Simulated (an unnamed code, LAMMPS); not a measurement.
# A ladder of settings on Zn2+ BF4- in dimethoxyethane and tetrahydrofuran at 360 K (85 atoms)

Aim: see how far forces, energy, pressure and gap of Zn2+ BF4- in dimethoxyethane and tetrahydrofuran at 360 K (85 atoms) move when the settings change, and what each change costs. A setting counts as converged where the r.m.s. difference of forces stays under 1 % of the r.m.s. force.

Calculated with the unnamed code; Kohn-Sham DFT, PBE+D3(BJ), PAW (set soft_2), plane waves.

### Step 1. Set-up

The cell holds 85 atoms: 20 C, 8 O, 46 H, 2 B, 8 F and 1 Zn. Its edges and angles: a = 9.703 Å, b = 9.703 Å, c = 9.703 Å, α = 90.0°, β = 90.0°, γ = 90.0°. 3 dimethoxyethane, 2 tetrahydrofuran, 1 Zn2+, 2 BF4- placed at random, at 1.19 g/cm³; overlaps pushed apart, then 10 ps at 550 K with stiff harmonic cages for PF6 and BF4 with UFF radii; divalent ions of Li, Roberts, Chakravorty and Merz (J. Chem. Theory Comput. 9, 2733 (2013)); MMFF94 bonds, angles, torsions, charges and radii (Halgren, J. Comput. Chem. 17, 490 (1996)) in harmonic and 12-6 forms; charges of ions scaled by 0.8. Snapshot after 30 ps at 360 K and fixed volume.

What the set-up can't give: The network of contacts between molecules at the start is that of the classical potential that made the cell, and needn't be the one that DFT or experiment would give. The density was typed from a rule of thumb and may lie off the real one at this temperature. Only the Γ point is sampled, in a cell whose shortest periodic width is 10 Å.

### Step 2. Making the structure

A classical potential makes the cell.

This step: classical MD, stiff harmonic cages for PF6 and BF4 with UFF radii; divalent ions of Li, Roberts, Chakravorty and Merz (J. Chem. Theory Comput. 9, 2733 (2013)); MMFF94 bonds, angles, torsions, charges and radii (Halgren, J. Comput. Chem. 17, 490 (1996)) in harmonic and 12-6 forms; charges of ions scaled by 0.8 (LAMMPS 22 Jul 2025 - Update 4).

in.lmp reads:

```
# Zn2+ BF4- in dimethoxyethane and tetrahydrofuran
units real
atom_style full
boundary p p p
bond_style harmonic
angle_style harmonic
dihedral_style opls
improper_style harmonic
special_bonds lj 0 0 0.5 coul 0 0 0.75
read_data data.lmp
neigh_modify delay 0 every 1 check yes one 4000
comm_modify cutoff 12.0
timestep 0.5
thermo_style custom step time temp pe press density
thermo_modify norm yes
# push overlapping molecules apart
pair_style soft 2.6
pair_coeff * * 0.0
variable a equal ramp(1,60)
fix ad all adapt 1 pair soft a * * v_a
velocity all create 550 8910 mom yes dist gaussian
fix lim all nve/limit 0.03
fix lan all langevin 550 550 50 8911 zero yes
thermo 1000
run 3000 post no
unfix ad
pair_style lj/cut/coul/long 8.7
pair_modify mix arithmetic tail yes
pair_coeff 1 1 0.0678 3.3680   # C
pair_coeff 2 2 0.0763 3.0430   # O
pair_coeff 3 3 0.0216 2.5400   # H
pair_coeff 4 4 0.1800 3.6375   # B
pair_coeff 5 5 0.0500 2.9970   # F
pair_coeff 6 6 0.0035 2.2736   # Zn
# [... 18 lines left out ...]
compute msd all msd com yes
thermo 7500
fix md all nvt temp 360 360 100
run 30000 post no
print "== T360: mean square displacement over the hold $(c_msd[4]:%.2f) A^2"
unfix md
uncompute msd
write_dump all custom T360.dump id type xs ys zs modify sort id
```

Command:

```console
$ lmp -in in.lmp -log none -nocite
```

Numbers of over 12 decimals in the logs are rounded to 6 here.

Log:

```text
LAMMPS (22 Jul 2025 - Update 4)
Reading data file ...
  orthogonal box = (0 0 0) to (9.70304 9.70304 9.70304)
  85 atoms
  orthogonal box = (0 0 0) to (9.70304 9.70304 9.70304)
  91 bonds
  128 angles
  129 dihedrals
WARNING: Bond/angle/dihedral extent > half of periodic box length
   Step          Time           Temp          PotEng         Press         Density
         0   0              550            0.54205235     1590.8251      1.1879984
      1000   500            515.92713      1.9990516      11967.077      1.1879984
      2000   1000           562.34465      1.9346412      14025.529      1.1879984
      3000   1500           482.76235      2.0751709      17363.09       1.1879984
WARNING: Bond/angle/dihedral extent > half of periodic box length
3000 steps with 85 atoms
PPPM initialization ...
  G vector (1/distance) = 0.30709349
  grid = 6 6 6
  estimated relative force accuracy = 2.3867802e-05
WARNING: Bond/angle/dihedral extent > half of periodic box length
   Step          Time           Temp          PotEng         Press         Density
      3000   1500           482.76235     -0.062979616   -9310.5416      1.1879984
[... 17 lines left out ...]
2000 steps with 85 atoms
WARNING: Bond/angle/dihedral extent > half of periodic box length
   Step          Time           Temp          PotEng         Press         Density
      2000   1000           479.10648     -2.6504642      7190.9341      1.1879984
[... 5 lines left out ...]
WARNING: Bond/angle/dihedral extent > half of periodic box length
10000 steps with 85 atoms
WARNING: Bond/angle/dihedral extent > half of periodic box length
   Step          Time           Temp          PotEng         Press         Density
[... 4 lines left out ...]
WARNING: Bond/angle/dihedral extent > half of periodic box length
5000 steps with 85 atoms
WARNING: Bond/angle/dihedral extent > half of periodic box length
   Step          Time           Temp          PotEng         Press         Density
[... 2 lines left out ...]
     30000   29000          405.42462     -3.3106665      33.457712      1.1879984
     37500   36500          386.55293     -3.3882306     -1175.8986      1.1879984
     45000   44000          345.74711     -3.2214884      1856.4734      1.1879984
     47000   46000          356.14651     -3.1914712      6961.2108      1.1879984
WARNING: Bond/angle/dihedral extent > half of periodic box length
30000 steps with 85 atoms
== T360: mean square displacement over the hold 10.20 A^2
```

The input also reads data.lmp (atoms, bonds and types; not printed here).

### Step 3. Plane-wave single point

This run is the reference for what follows, at a cutoff of 420 eV.

input.yaml reads:

```yaml
crystal:
  lattice:
    - [9.70304, 0.0, 0.0]
    - [0.0, 9.70304, 0.0]
    - [0.0, 0.0, 9.70304]
  atoms:
    - { symbol: C, position: [0.10958, 0.97764, 0.27092] }
    - { symbol: O, position: [0.07472, 0.10715, 0.20583] }
    - { symbol: C, position: [0.94182, 0.14308, 0.26313] }
    - { symbol: C, position: [0.90223, 0.28314, 0.21108] }
    - { symbol: O, position: [0.99216, 0.31078, 0.09473] }
    - { symbol: C, position: [0.91439, 0.39642, 0.0072] }
    - { symbol: H, position: [0.11313, 0.9823, 0.37541] }
    - { symbol: H, position: [0.04635, 0.89512, 0.24138] }
    - { symbol: H, position: [0.20873, 0.95649, 0.22731] }
    - { symbol: H, position: [0.87203, 0.07695, 0.20896] }
    - { symbol: H, position: [0.92579, 0.12742, 0.37415] }
    - { symbol: H, position: [0.79825, 0.29346, 0.18437] }
    - { symbol: H, position: [0.93497, 0.35302, 0.29153] }
    - { symbol: H, position: [0.80809, 0.37096, 0.99272] }
    - { symbol: H, position: [0.96929, 0.40245, 0.91011] }
    - { symbol: H, position: [0.91768, 0.49986, 0.0458] }
    - { symbol: C, position: [0.3972, 0.78341, 0.69807] }
    - { symbol: O, position: [0.25211, 0.73669, 0.70677] }
    - { symbol: C, position: [0.18133, 0.76516, 0.58824] }
    - { symbol: C, position: [0.04135, 0.71234, 0.61947] }
    - { symbol: O, position: [0.9824, 0.76606, 0.74211] }
    - { symbol: C, position: [0.83486, 0.74054, 0.7469] }
    - { symbol: H, position: [0.4225, 0.86086, 0.77764] }
    - { symbol: H, position: [0.46106, 0.69521, 0.72357] }
    - { symbol: H, position: [0.41677, 0.82454, 0.60141] }
    - { symbol: H, position: [0.18441, 0.87573, 0.56342] }
    - { symbol: H, position: [0.2117, 0.70567, 0.49864] }
    - { symbol: H, position: [0.97166, 0.74163, 0.53046] }
    - { symbol: H, position: [0.048, 0.5974, 0.64748] }
    - { symbol: H, position: [0.80256, 0.7737, 0.84462] }
    - { symbol: H, position: [0.81262, 0.63049, 0.72762] }
    - { symbol: H, position: [0.77656, 0.80299, 0.66976] }
    - { symbol: C, position: [0.27742, 0.55615, 0.00239] }
    - { symbol: O, position: [0.24485, 0.41384, 0.99792] }
    - { symbol: C, position: [0.2781, 0.36265, 0.86263] }
    - { symbol: C, position: [0.19544, 0.23402, 0.81902] }
    - { symbol: O, position: [0.15897, 0.15244, 0.94114] }
    - { symbol: C, position: [0.12995, 0.00911, 0.90185] }
    - { symbol: H, position: [0.31991, 0.58557, 0.09673] }
    - { symbol: H, position: [0.35085, 0.58383, 0.91691] }
    - { symbol: H, position: [0.18075, 0.60957, 0.99102] }
    - { symbol: H, position: [0.24492, 0.43769, 0.78091] }
    - { symbol: H, position: [0.39052, 0.33673, 0.8516] }
    - { symbol: H, position: [0.09719, 0.24965, 0.76424] }
    - { symbol: H, position: [0.25884, 0.17714, 0.75361] }
    - { symbol: H, position: [0.22392, 0.96431, 0.85734] }
    - { symbol: H, position: [0.04605, 0.01767, 0.82901] }
    - { symbol: H, position: [0.10098, 0.92977, 0.98917] }
    - { symbol: C, position: [0.55039, 0.20719, 0.60425] }
    - { symbol: C, position: [0.6756, 0.22334, 0.69397] }
    - { symbol: C, position: [0.77154, 0.30761, 0.60642] }
    - { symbol: O, position: [0.74403, 0.27307, 0.46474] }
    - { symbol: C, position: [0.6089, 0.20945, 0.4615] }
    - { symbol: H, position: [0.48439, 0.11607, 0.62739] }
    - { symbol: H, position: [0.4818, 0.29852, 0.60969] }
    - { symbol: H, position: [0.66334, 0.27246, 0.7956] }
    - { symbol: H, position: [0.70357, 0.11762, 0.72389] }
    - { symbol: H, position: [0.87711, 0.27951, 0.6253] }
    - { symbol: H, position: [0.74493, 0.41313, 0.62779] }
    - { symbol: H, position: [0.6352, 0.11588, 0.40882] }
    - { symbol: H, position: [0.55784, 0.27534, 0.38538] }
    - { symbol: C, position: [0.63619, 0.6001, 0.3533] }
    - { symbol: C, position: [0.58485, 0.74281, 0.31092] }
    - { symbol: C, position: [0.70986, 0.82247, 0.27101] }
    - { symbol: O, position: [0.81779, 0.7553, 0.33034] }
    - { symbol: C, position: [0.78453, 0.61025, 0.32441] }
    - { symbol: H, position: [0.60917, 0.57317, 0.46367] }
    - { symbol: H, position: [0.58144, 0.51945, 0.2868] }
    - { symbol: H, position: [0.5043, 0.73449, 0.22647] }
    - { symbol: H, position: [0.53839, 0.78692, 0.40627] }
    - { symbol: H, position: [0.71579, 0.92428, 0.29945] }
    - { symbol: H, position: [0.73485, 0.80734, 0.16097] }
    - { symbol: H, position: [0.83363, 0.55478, 0.40638] }
    - { symbol: H, position: [0.81402, 0.5658, 0.22121] }
    - { symbol: B, position: [0.47747, 0.1431, 0.08129] }
    - { symbol: F, position: [0.34932, 0.19754, 0.1376] }
    - { symbol: F, position: [0.47288, 0.02804, 0.16354] }
    - { symbol: F, position: [0.58801, 0.23058, 0.05204] }
    - { symbol: F, position: [0.45107, 0.0901, 0.95528] }
    - { symbol: B, position: [0.2112, 0.42285, 0.39672] }
    - { symbol: F, position: [0.20918, 0.35331, 0.52234] }
    - { symbol: F, position: [0.17375, 0.32547, 0.29305] }
    - { symbol: F, position: [0.33654, 0.46674, 0.35452] }
    - { symbol: F, position: [0.10784, 0.52546, 0.37315] }
    - { symbol: Zn, position: [0.16398, 0.24334, 0.10797] }
kpoints:
  mp_grid: { grid: [1, 1, 1] }
hamiltonian:
  xc: pbe
  dispersion: d3bj
scf:
  occupations: { method: fixed }
output:
  forces: true
  stress: true
  populations: true
  dos:
    method: { smearing: { sigma: 0.1 } }
    de: 0.1
    projected: { site_lists: { B: [B], C: [C], F: [F], H: [H], O: [O] } }
  eigenvalues: true
  write_density: true
  write_potential: true
  volumetric_format: npy
  elf: true
```

Command:

```console
$ dft run input.yaml --threads 4 --pin off --max-ram 8192MiB --backend cpu --events-out ev --progress --plain --runs-dir out
```

Log:

```text
Engine: dft, aarch64-unknown-linux-gnu
Pseudopotentials: kind: paw
Pseudopotential: C, paw, valence charge 4, recommended cutoff 420 eV (normal), C.paw
Pseudopotential: O, paw, valence charge 6, recommended cutoff 420 eV (normal), O.paw
Pseudopotential: H, paw, valence charge 1, recommended cutoff 420 eV (normal), H.paw
Pseudopotential: B, paw, valence charge 3, recommended cutoff 420 eV (normal), B.paw
Pseudopotential: F, paw, valence charge 7, recommended cutoff 420 eV (normal), F.paw
Pseudopotential: Zn, paw, valence charge 12, recommended cutoff 420 eV (normal), Zn.paw
[... 5 lines on functional and potentials left out ...]
Crystal: 85 atoms, lattice volume = 913.531 Å³
Basis set: ecut = 420 eV, 17845 PW (Γ), exchange–correlation on 144×144×144 points (8 copies of the dense FFT grid, shifted against one another)
Bands: 209, of which v1, the nominal top of the filled ones, is band 124 counted from 1 (123 counted from 0)
Symmetry: 1 space group operations
Space group: P1 (ITA 1), of the structure as read, at distance tolerance 9.7e-5 Å
k-points: 1
[... 13 lines on functional and potentials left out ...]
Initial density: superposition of atomic densities (neutral atoms: chi_scale 0, normalization atom), corrected by the library's trained network
Initial wavefunctions: pseudopotential atomic-orbital guess
Functional: x = pbe(κ = 0.804, μ = 0.219515), c = pbe(β = 0.066725)
SCF iter   1: F=—  HF=-20393.123361 eV  |F-HF|=—  |Δ(HF+E_count)|=         —  Δρ=5.79e-3  dr2=4.52e-1  ethr=1.77e-3  ⟨swp⟩=5.0  Hψ=728  notcnv=0  defer=83
preconditioner: auto → Resta (q_TF=auto, 2.195 Å⁻¹)  ε∞=2.4  [insulator: Δε(μ)=4.628 eV  Ē_g=16.470 eV  n_scr=170 (ndim 8)  ℏωp=19.2 eV  f_vac=0.302  ε∞_Penn≈2.4]
SCF iter   2: F=—  HF=-20393.023754 eV  |F-HF|=—  |Δ(HF+E_count)|=   9.96e-2  Δρ=3.08e-3  dr2=1.08e-1  ethr=1.82e-4  ⟨swp⟩=2.0  Hψ=266  notcnv=0  defer=83
SCF iter   3: F=—  HF=-20393.008387 eV  |F-HF|=—  |Δ(HF+E_count)|=   1.54e-2  Δρ=1.52e-3  dr2=3.03e-2  ethr=4.34e-5  ⟨swp⟩=3.0  Hψ=246  notcnv=0  defer=83
SCF iter   4: F=—  HF=-20393.001955 eV  |F-HF|=—  |Δ(HF+E_count)|=   6.43e-3  Δρ=4.74e-4  dr2=3.03e-3  ethr=1.22e-5  ⟨swp⟩=3.0  Hψ=246  notcnv=0  defer=83
SCF iter   5: F=—  HF=-20393.001559 eV  |F-HF|=—  |Δ(HF+E_count)|=   3.96e-4  Δρ=2.28e-4  dr2=4.46e-4  ethr=1.22e-6  ⟨swp⟩=2.0  Hψ=300  notcnv=0  defer=83
SCF iter   6: F=—  HF=-20393.001456 eV  |F-HF|=—  |Δ(HF+E_count)|=   1.03e-4  Δρ=1.02e-4  dr2=7.07e-5  ethr=1.80e-7  ⟨swp⟩=2.0  Hψ=256  notcnv=0  defer=83
SCF iter   7: F=—  HF=-20393.002394 eV  |F-HF|=—  |Δ(HF+E_count)|=   9.38e-4  Δρ=3.20e-5  dr2=9.01e-6  ethr=2.85e-8  ⟨swp⟩=2.0  Hψ=244  notcnv=0  defer=83
SCF iter   8: F=—  HF=-20393.002394 eV  |F-HF|=—  |Δ(HF+E_count)|=   2.13e-7  Δρ=1.27e-5  dr2=1.37e-6  ethr=3.63e-9  ⟨swp⟩=2.0  Hψ=240  notcnv=0  defer=83
SCF iter   9: F=—  HF=-20393.002394 eV  |F-HF|=—  |Δ(HF+E_count)|=   5.48e-9  Δρ=5.17e-6  dr2=2.16e-7  ethr=5.51e-10  ⟨swp⟩=2.0  Hψ=254  notcnv=0  defer=83
SCF iter  10: F=-20393.002394 eV  HF=-20393.002394 eV  |F-HF|=1.35e-10  |Δ(HF+E_count)|=  7.53e-10  Δρ=1.57e-6  dr2=2.38e-8  ethr=4.03e-11  ⟨swp⟩=23.0  Hψ=2054  notcnv=0
SCF 1 converged in 10 iterations: F = -20393.002394 eV  dr2 = 2.38e-8
  greatest PAW one-centre occupation: 0.994 electrons in one spin orbital (limit 2), on the Zn atom at site 84 (counted from 0), in its partial waves of l = 2
WARN: The input density's exchange-correlation potential varies sharply where the density is thin. Do not read a vacuum level from v_tot or v_xc, or from such a field of the output density. On a cell that repeats whose density bears no net charge and no dipole along the vacuum's axis use v_es (v_loc + v_h of the components); [...]
SCF converged after 10 iterations
Free energy (F): -20393.002394 eV
Harris-Foulkes:  -20393.002394 eV  (|F-HF|=1.35e-10)
Internal energy: -20393.002394 eV  (E = F + TS)
E sigma→0 (E₀):  -20393.002394 eV
Fermi energy:    -0.607842 eV
--- Per-component energies (eV) ---
  E_band       = -2090.945911
  E_kinetic    = 5785.542043
  E_local      = -28532.362821  (includes V_loc(G=0)·N_el)
  E_nonlocal   = 2246.051908
  E_hartree    = 11621.066900
  E_xc         = -2807.100585
  E_vxc        = -3425.627884  (∫ρ·V_xc dr)
  E_paw        = -6882.456045  (= ΣΔE_a)
  E_vpaw       = -1406.657096  (= ΣTr[D̂ρ^β])
  E_aug_tail   = -0.027684  (compensation charges beyond the density's cutoff)
  E_ewald      = -1819.849380
  E_disp       = -3.866729  (pairwise vdW)
  E_smearing   = -0.000000  (= −TS)
  E_closure    = 0.000000  (closes the sum)
  Σ components = -20393.002394   (vs F -20393.002394, Δ=0.00e0)
--- Forces (eV/Å), atoms counted from 1 ---
  atom   1  C      1.68801951     0.73318519    -3.31357661
  atom   2  O     -2.14930234    -2.98453260     3.27500961
  atom   3  C     -1.03427199    -0.37390095    -1.42318278
  atom   4  C      2.91614629     0.31080753     2.03654624
  atom   5  O     -5.10966157     0.98548199    -0.18379409
  atom   6  C      1.44179304     1.22776850    -1.32107030
  atom   7  H      0.14936689     0.56794091     3.21189091
  atom   8  H     -1.58851831    -1.06718491    -0.60584450
  atom   9  H      1.05886759    -0.35892758     0.10252689
  atom  10  H     -0.71176304    -1.17731841    -0.08570941
  atom  11  H      0.61853421     0.25685698    -0.06658097
  atom  12  H     -1.55306975     0.01124855    -0.38471219
  atom  13  H     -0.41566987     0.82406531     0.10776098
  atom  14  H     -0.70243603    -0.83317494    -0.04988925
[...]
atom  84  F      0.33037290     0.13093231     1.07588142
  atom  85  Zn     2.87624290     1.44085179     0.29864417
  max |Σ_I F_I| component: 4.03e-5 eV/Å
--- Stress (GPa, compression-positive) ---
        5.424689      -1.404289       1.400011
       -1.404287       4.236891       1.522780
        1.400012       1.522783       4.354305
  P = ⅓ Tr σ = 4.6720 GPa (46.720 kbar)
--- Band table (eV) ---
  k-point 0: bands = ["-25.2691", "-25.0188", "-24.1747", "-23.6392", [... 193 levels ...], "10.7560", "10.8338", "10.8966", "10.9304", "11.0127", "11.0796", "11.1055", "11.2212", "11.3187", "11.4171", "11.5186", "11.5785"]
--- Löwdin populations: 85 sites ---
  site symbol       q [e]
     0      C      4.2704
     1      O      6.3985
     2      C      4.0755
[...]
84     Zn     10.4174
  spilling = 0.011932 (of n_electrons = 248.000000)
```

Run time: 8.1 s. Hardware: 4 threads of Arm Neoverse V2, shared host; peak memory 1 GiB.

The column dr2 measures how far the density is from self-consistency, as an energy; F and HF (Harris–Foulkes) agree once it is small.

The program notes that the exchange-correlation potential is rough where the density is thin.

Numbers from this run:

| Property | Result |
| --- | --- |
| free energy | -20393.0024 eV |
| free energy per atom | -239.9177 eV/atom |
| SCF cycles | 10 |
| pressure | 4.672 GPa |
| r.m.s. force component | 1.151 eV/Å |
| longest force | 5.207 eV/Å |
| Fermi energy | -0.6078 eV |
| gap (highest filled to lowest empty level) | 4.249 eV |
| spilling of the projection | 0.01193 |

The r.m.s. force component of 1.2 eV/Å and the pressure of 4.7 GPa set the scale for the differences below.

(Continued in part 2 of 4.)

[Logs are printed without paths, hosts, clocks, repeated set-up lines and the standing remarks that a program may print on its own settings, such as how far it seeks lower states.]

[Hosts, paths, dates, database ids (printed as entryN), source tags and the programs' standing remarks are cut or masked in the printed files.]

[The MMFF94 radii named for the starting cell were scaled by 0.96; in molecules described by MMFF94, hydrogen bound to N, O or S took a small fixed 12-6 site in their place.]
